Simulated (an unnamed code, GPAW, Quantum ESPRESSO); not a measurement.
# Monolayer T-TiI2: surface electronic structure, part 3 of 7

Aim: the bands that angle-resolved photoemission would see on monolayer T-TiI2, and the vacuum level. Spin–orbit coupling is left out of the bands unless a step names it.

unnamed code, Quantum ESPRESSO 7.5 and GPAW 26.7.0; DFT, LDA, plane-wave PAW, default files, scalar-relativistic (the session's first sound run).

So far, work function, upper face (eV): step 3 (relaxation) 3.72.

## (4) Bands by layer (continued)

Window up to 3.5 eV. Shell moments, by row:

```
element  shell  occupied states an atom  centre of occupied part (eV)  rms width of occupied part (eV)  centre up to the window's top (eV)  rms width up to the window's top (eV)
      I     5s                    1.896                        -14.04                            1.689                              -13.62                                   3.05
      I     5p                    5.132                        -4.492                            1.232                              -3.876                                  2.159
     Ti     4s                   0.5548                        -8.822                            4.432                              -4.425                                  6.625
     Ti    4p*                   0.2713                        -3.246                            3.013                               1.631                                  2.744
     Ti     3d                    3.125                        -2.441                            2.892                             -0.1587                                  2.341
```

Broadened DOS, unweighted empty DOS against E, zero at the Fermi level; read off at these points:

E (eV), broadened DOS, unweighted empty DOS (states/eV/cell) and a bar:
```
    -0.93       0.00 
    -0.82       0.00 
    -0.62       0.01 
    -0.53       0.02 
    -0.42       0.08 
    -0.23       0.50 ###
    -0.12       0.97 ######
    -0.03       1.61 ##########
     0.07       2.36 ###############
     0.28       3.80 ########################
     0.38       4.35 ###########################
     0.47       4.70 ##############################
     0.57       4.77 ##############################
     0.68       4.52 ############################
     0.78       4.07 ##########################
     0.88       3.63 #######################
     1.07       3.45 ######################
     1.18       3.70 #######################
     1.27       3.97 #########################
     1.38       4.12 ##########################
     1.48       4.10 ##########################
     1.57       3.93 #########################
     1.68       3.63 #######################
     1.88       2.66 #################
     1.98       2.03 #############
     2.08       1.39 #########
     2.17       0.85 #####
     2.38       0.30 ##
     2.48       0.26 ##
     2.58       0.33 ##
     2.77       0.70 ####
     2.88       0.95 ######
```

Recipe: projected DOS times atomic cross section and asymmetry factor (unpolarised light, 60° from the beam), occupied states only, Fermi edge at 77 K, a Lorentzian width of 0.2 eV growing by 0.05 eV per eV of binding energy, and a resolution of 0.1 eV. Each atom is damped by exp[−depth/(λ cos θ)], θ = 0° from the normal, λ from the universal curve. Curves are cut 10 eV under the photon energy, above any shell that the free atom's threshold puts out of reach, or at the lower edge of the window: 11.2 eV at 21.2 eV, 17.1 eV at 100 eV, 17.1 eV at 1486.7 eV, 17.1 eV at 5414.7 eV and 17.1 eV at 9251.7 eV. A star in tables and legends marks shells that hold the states left over by the projection (1.3 % of the filled ones), a stand-in for orbitals that the files don't project on. Matrix elements of the solid and inelastic losses aren't modelled, nor non-dipole terms, which matter above 3 keV.

How the area divides among the shells (%):

```
shell  21.2 eV  100 eV  1486.7 eV  5414.7 eV  9251.7 eV
 I 5s      0.0    10.5       31.0       39.7       46.6
 I 5p     73.8    13.3       65.5       59.3       52.5
Ti 3d     26.0    75.3        2.3        0.2        0.1
```

Regions along c: top from 10.5 to 14.9 Å, middle from 8.7 to 9.9 Å.

States with weight above 0.08 nearest the zero at K of the zone, within the window kept, -6.6 to 1.8 eV (levels that the program groups as degenerate share a row):

```
E (eV)  weight, total  weight, top  weight, middle
 -5.81           1.00         0.32            0.09
 -5.60           2.00         0.60            0.30
 -4.79           1.00         0.38            0.04
 -4.17           2.00         0.54            0.46
  0.29           1.00         0.04            0.69
  0.44           2.00         0.12            1.49
  1.45           2.00         0.20            1.27
```

States with weight above 0.08 nearest the zero at Γ of the zone, within the window kept, -6.6 to 1.8 eV (levels that the program groups as degenerate share a row):

```
E (eV)  weight, total  weight, top  weight, middle
 -6.16           1.00         0.25            0.32
 -3.71           1.00         0.30            0.11
 -3.68           2.00         0.46            0.56
 -2.22           2.00         0.74            0.08
 -0.20           2.00         0.08            1.39
 -0.08           1.00         0.12            0.47
  1.61           2.00         0.35            1.13
```

States with weight above 0.08 nearest the zero at M of the zone, within the window kept, -6.6 to 1.8 eV (levels that the program groups as degenerate share a row):

```
E (eV)  weight, total  weight, top  weight, middle
 -6.61           1.00         0.30            0.13
 -5.92           1.00         0.34            0.10
 -4.33           1.00         0.26            0.26
 -4.19           1.00         0.30            0.19
 -3.91           1.00         0.29            0.15
 -3.53           1.00         0.33            0.09
 -0.87           1.00         0.11            0.52
  0.59           1.00         0.01            0.89
  0.82           1.00         0.01            0.80
  1.72           1.00         0.14            0.57
```

The largest force component on a free atom is 0.094 eV/Å. The relaxation held a dispersion term that this run leaves out, so the two needn't agree; the term doesn't enter the levels. At the Fermi level the DOS is 3.06 states/eV a cell, and on the broadened curves Ti 3d holds 87 % of the total there.

## (5) With PBEsol

This step: DFT, PBEsol, plane-wave PAW, default files, scalar-relativistic (unnamed code).

The run is repeated with PBEsol on the same cell, to see how much the levels hang on the functional.

input.yaml

```yaml
crystal:
  lattice:
    - [3.8604399047, -3.0e-10, 0.0]
    - [-1.9302199521, 3.3432390274, 0.0]
    - [0.0, 0.0, 18.5265057851]
  atoms:
    - { symbol: I, position: [0.3333333333, 0.6666666667, 0.5897230529] }
    - { symbol: Ti, position: [0.0, 0.0, 0.5] }
    - { symbol: I, position: [0.6666666667, 0.3333333333, 0.4102769471] }
kpoints:
  mp_grid: { grid: [12, 12, 1] }
scf:
  occupations: { method: fermi_dirac, width: 0.05 }
  n_extra_bands: 8
hamiltonian:
  xc: pbesol
  pseudopotentials: { kind: paw }
output:
  forces: true
  write_potential: true
  volumetric_format: []
  eigenstates:
    kpoints:
      - [0.33333333, 0.33333333, 0.0]
      - [0.31666667, 0.31666667, 0.0]
      - [0.3, 0.3, 0.0]
      - [0.28333333, 0.28333333, 0.0]
      - [0.26666667, 0.26666667, 0.0]
      - [0.25, 0.25, 0.0]
      # [... 40 more points ...]
      - [0.36666667, 0.26666667, 0.0]
      - [0.35, 0.3, 0.0]
    e_range: [-8.0, 4.0]
    unfold:
      supercell_matrix: [[1, 0, 0], [0, 1, 0], [0, 0, 1]]
      layers:
        axis: 3
        edges: [0.194371, 0.432708, 0.467614, 0.532386, 0.567292, 0.805629]
```

The run is started by

```
$ dft run input.yaml --threads 4 --pin off --max-ram 12288MiB --backend cpu --events-out ev --progress --plain --runs-dir out
```

Numbers of over 12 decimals in the logs are rounded to 6 here.

Output:

```text
[...]
Crystal: 3 atoms, lattice volume = 239.110 Å³
Basis set: ecut = 420 eV, 4693 PW (Γ), exchange–correlation on 54×54×250 points (8 copies of the dense FFT grid, shifted against one another)
Bands: 31, of which v1, the nominal top of the filled ones, is band 23 counted from 1 (22 counted from 0)
Symmetry: 12 space group operations
[...]
k-points: 19 of 144
[...]
SCF iter   1: F=—  HF=-17340.383087 eV  |F-HF|=—  |Δ(HF+E_count)|=         —  Δρ=2.06e-3  dr2=4.09e-2  ethr=1.77e-3  ⟨swp⟩=11.2  Hψ=3489  notcnv=0
[...]
SCF iter   6: F=-17340.373135 eV  HF=-17340.373135 eV  |F-HF|=5.19e-8  |Δ(HF+E_count)|=   8.48e-8  Δρ=7.90e-6  dr2=8.37e-8  ethr=2.17e-10  ⟨swp⟩=16.8  Hψ=4914  notcnv=0
SCF 1 converged in 6 iterations: F = -17340.373135 eV  dr2 = 8.37e-8
[...]
SCF converged after 6 iterations
Free energy (F): -17340.373135 eV
[...]
Internal energy: -17340.349070 eV  (E = F + TS)
E sigma→0 (E₀):  -17340.361102 eV
Entropy (-TS):   -0.024065 eV (-8.022 meV/atom)
Fermi energy:    1.550013 eV
[...]
--- Forces (eV/Å), atoms counted from 1 ---
  atom   1  I      0.00000000     0.00000000     0.32289296
  atom   2  Ti     0.00000000    -0.00000000     0.00000000
  atom   3  I      0.00000000    -0.00000000    -0.32289296
  max |Σ_I F_I| component: 3.47e-18 eV/Å
--- Band table (eV; the first three rows and the last of 19) ---
  k-point 0: bands = [... 19 lower, -2.1478, -0.7006, -0.7006, 1.3489, 1.3489, 1.4677, 3.1767, 3.1767, ... 4 higher]
  k-point 1: bands = [... 19 lower, -1.8887, -1.1741, -0.8521, 1.3358, 1.4783, 1.5931, 2.9283, 3.1330, ... 4 higher]
  k-point 2: bands = [... 19 lower, -2.1333, -1.8140, -1.1851, 1.1995, 1.7325, 1.8364, 2.6742, 3.0702, ... 4 higher]
  k-point 18: bands = [... 19 lower, -3.2903, -2.6585, -2.6585, 1.8528, 1.9981, 1.9981, 3.0317, 3.0317, ... 4 higher]
```

Elapsed: 4.6 s, on 4 threads of Intel Xeon Platinum 8488C (Sapphire Rapids), shared host; peak memory 0.67 GiB.

This step gave:

```
free energy               : -17340.3731 eV
energy at zero smearing   : -17340.3611 eV
smearing term TS          : 0.02406 eV
Fermi energy              : 1.550 eV
work function, upper face : 3.509 eV
work function, lower face : 3.509 eV
```

A(k,E), total over k along the path and E. Zero: Fermi level.

Values in eV⁻¹, 12 rows by 16 columns, each cell a mean:
```
2.2 1.5 1.5 2.2 2.3 2.2 2.2 2.2 2.2 2.2 2.2 1.5 1.2 1.4 1.6 2.2
3.1 2.4 1.7 1.5 1.4 0.7 0.3 0.4 1.5 2.3 2.3 2.2 2.1 2.2 2.4 3.0
0.5 1.3 2.0 2.2 2.3 2.9 3.3 3.2 2.2 1.1 0.4 0.2 0.2 0.6 1.2 0.6
0.1 0.1 0.1 0.1 0.1 0.2 0.2 0.2 0.2 0.4 1.0 1.1 1.1 0.7 0.1 0.1
0.0 0.0 0.0 0.1 0.1 0.2 0.6 0.3 0.1 0.1 0.1 0.1 0.1 0.1 0.0 0.0
0.0 0.1 0.1 0.1 0.8 1.8 1.9 2.1 1.3 0.6 0.1 0.1 0.1 0.1 0.1 0.0
0.1 0.2 0.8 2.1 2.6 2.6 2.5 2.3 2.9 2.5 2.3 1.5 1.3 0.6 0.2 0.1
2.3 2.9 2.7 1.8 1.7 1.5 1.2 1.4 1.3 1.4 1.3 2.5 3.3 4.0 3.2 2.4
1.5 1.8 1.5 1.8 1.1 0.2 0.1 0.1 0.7 1.5 1.4 0.9 0.3 0.3 1.5 1.6
3.1 2.2 2.2 1.5 1.1 0.9 0.5 0.7 1.1 1.4 2.1 1.3 1.1 1.2 1.4 3.0
0.2 0.3 0.1 0.1 0.1 0.4 0.7 0.5 0.2 0.1 0.2 1.1 1.3 1.2 1.0 0.2
0.0 0.0 0.0 0.0 0.0 0.0 0.0 0.0 0.0 0.0 0.0 0.1 0.1 0.1 0.1 0.0
```
Columns: k along the path (Å⁻¹) from 0 to 2.57; rows upwards: E (eV) from -7.7 to 1.71.

Peaks of A(k,E) at the labelled points: for each region the eleven nearest the zero at most, each over 6 % of that point's highest, and the highest may be left out; weight and spread sum the levels within three half widths or 0.3 eV, so near peaks share levels. Peaks of the spectral function, the first 40 of 55 rows:

```
point  weight on  E (eV)  A (1/eV)  weight near the peak  rms spread of levels (eV)
    K      total   -5.86     4.999                     3                        0.1
    K      total   -5.64     8.451                     3                        0.1
    K      total   -4.84     4.211                     1                          0
    K      total    -4.2     7.968                     2                          0
    K      total    0.44     8.942                     3                      0.068
    K      total    1.48     8.029                     2                          0
    K        top   -5.86     1.572                 0.912                      0.101
    K        top   -5.64     2.518                 0.912                      0.101
    K        top   -4.84     1.582                 0.381                          0
    K        top    -4.2     2.182                 0.546                          0
    K        top    0.44     0.514                 0.155                      0.061
    K        top    1.48     0.792                 0.198                          0
    K     middle   -5.84     0.531                 0.394                       0.09
    K     middle   -5.64     1.246                 0.394                       0.09
    K     middle    -4.2     1.792                 0.453                          0
    K     middle    0.44     6.584                 2.179                      0.068
    K     middle    1.48     5.105                 1.271                          0
    Γ      total    -6.2     3.989                     1                          0
    Γ      total    -3.7     11.38                     3                      0.017
    Γ      total   -2.26     7.911                     2                          0
    Γ      total    -0.2     9.257                     3                      0.056
    Γ      total    1.62      7.99                     2                          0
    Γ        top    -6.2     0.992                 0.249                          0
    Γ        top   -3.72     2.892                 0.765                      0.017
    Γ        top   -2.26     2.909                 0.738                          0
    Γ        top    -0.1     0.603                 0.202                      0.058
    Γ        top    1.62     1.396                 0.348                          0
    Γ     middle    -6.2     1.275                  0.32                          0
    Γ     middle    -3.7     2.582                 0.664                      0.013
    Γ     middle    -0.2      6.09                 1.845                      0.052
    Γ     middle    1.62     4.502                 1.134                          0
    M      total   -4.36     5.361                     2                      0.064
    M      total   -4.26     5.465                     2                      0.064
    M      total   -3.94     4.572                     2                       0.15
    M      total   -3.56     4.228                     1                          0
    M      total    -0.9     3.973                     1                          0
    M      total     0.6     4.413                     2                      0.115
    M      total    0.84      4.47                     2                      0.115
    M      total    1.74     4.402                     2                       0.13
    M        top   -6.66     1.225                 0.303                          0
```

From the Fermi level. The planar mean, electrostatic potential by z:

```
z (Å)  planar mean, electrostatic potential (eV)
  0.0                                       3.51
  0.5                                       3.51
  1.0                                       3.51
  1.5                                       3.51
  2.0                                       3.51
  2.5                                       3.51
  3.0                                       3.51
  3.5                                       3.51
  4.0                                       3.51
  4.5                                       3.50
  5.0                                       3.48
  5.5                                       3.39
  6.0                                       2.97
  6.5                                       1.12
  7.0                                      -3.35
  7.5                                      -3.60
  8.0                                      -4.87
  8.5                                      -5.33
  9.0                                      -7.11
  9.5                                      -7.21
 10.0                                      -5.36
 10.5                                      -4.94
 11.0                                      -3.58
 11.5                                      -3.46
 12.0                                      0.932
 12.5                                       2.93
 13.0                                       3.38
 13.5                                       3.48
 14.0                                       3.50
 14.5                                       3.51
 15.0                                       3.51
 15.5                                       3.51
 16.0                                       3.51
 16.5                                       3.51
 17.0                                       3.51
 17.5                                       3.51
 18.0                                       3.51
```

Levels are drawn here with a half width of 0.08 eV, so heights of A(k,E) don't compare between steps with other widths.

The two runs compared:

```
                      quantity  this run  base run  difference
work function, upper face (eV)    3.5087    3.7241      -0.215
work function, lower face (eV)    3.5087    3.7241      -0.215
```

The two runs differ clearly in the work function, upper face: 3.51 eV against 3.72 eV.

[end of part 3 of 7]

[Logs are printed without paths, hosts, clocks, repeated set-up lines and the standing remarks that a program may print on its own settings, such as how far it seeks lower states.]

[Hosts, paths, dates, database ids (printed as entryN), source tags and the programs' standing remarks are cut or masked in the printed files.]

[Maps of the electrostatic potential energy from the unnamed code leave out the sawtooth potential of an applied field or a dipole correction, so their vacuum need not be flat; work functions include it.]
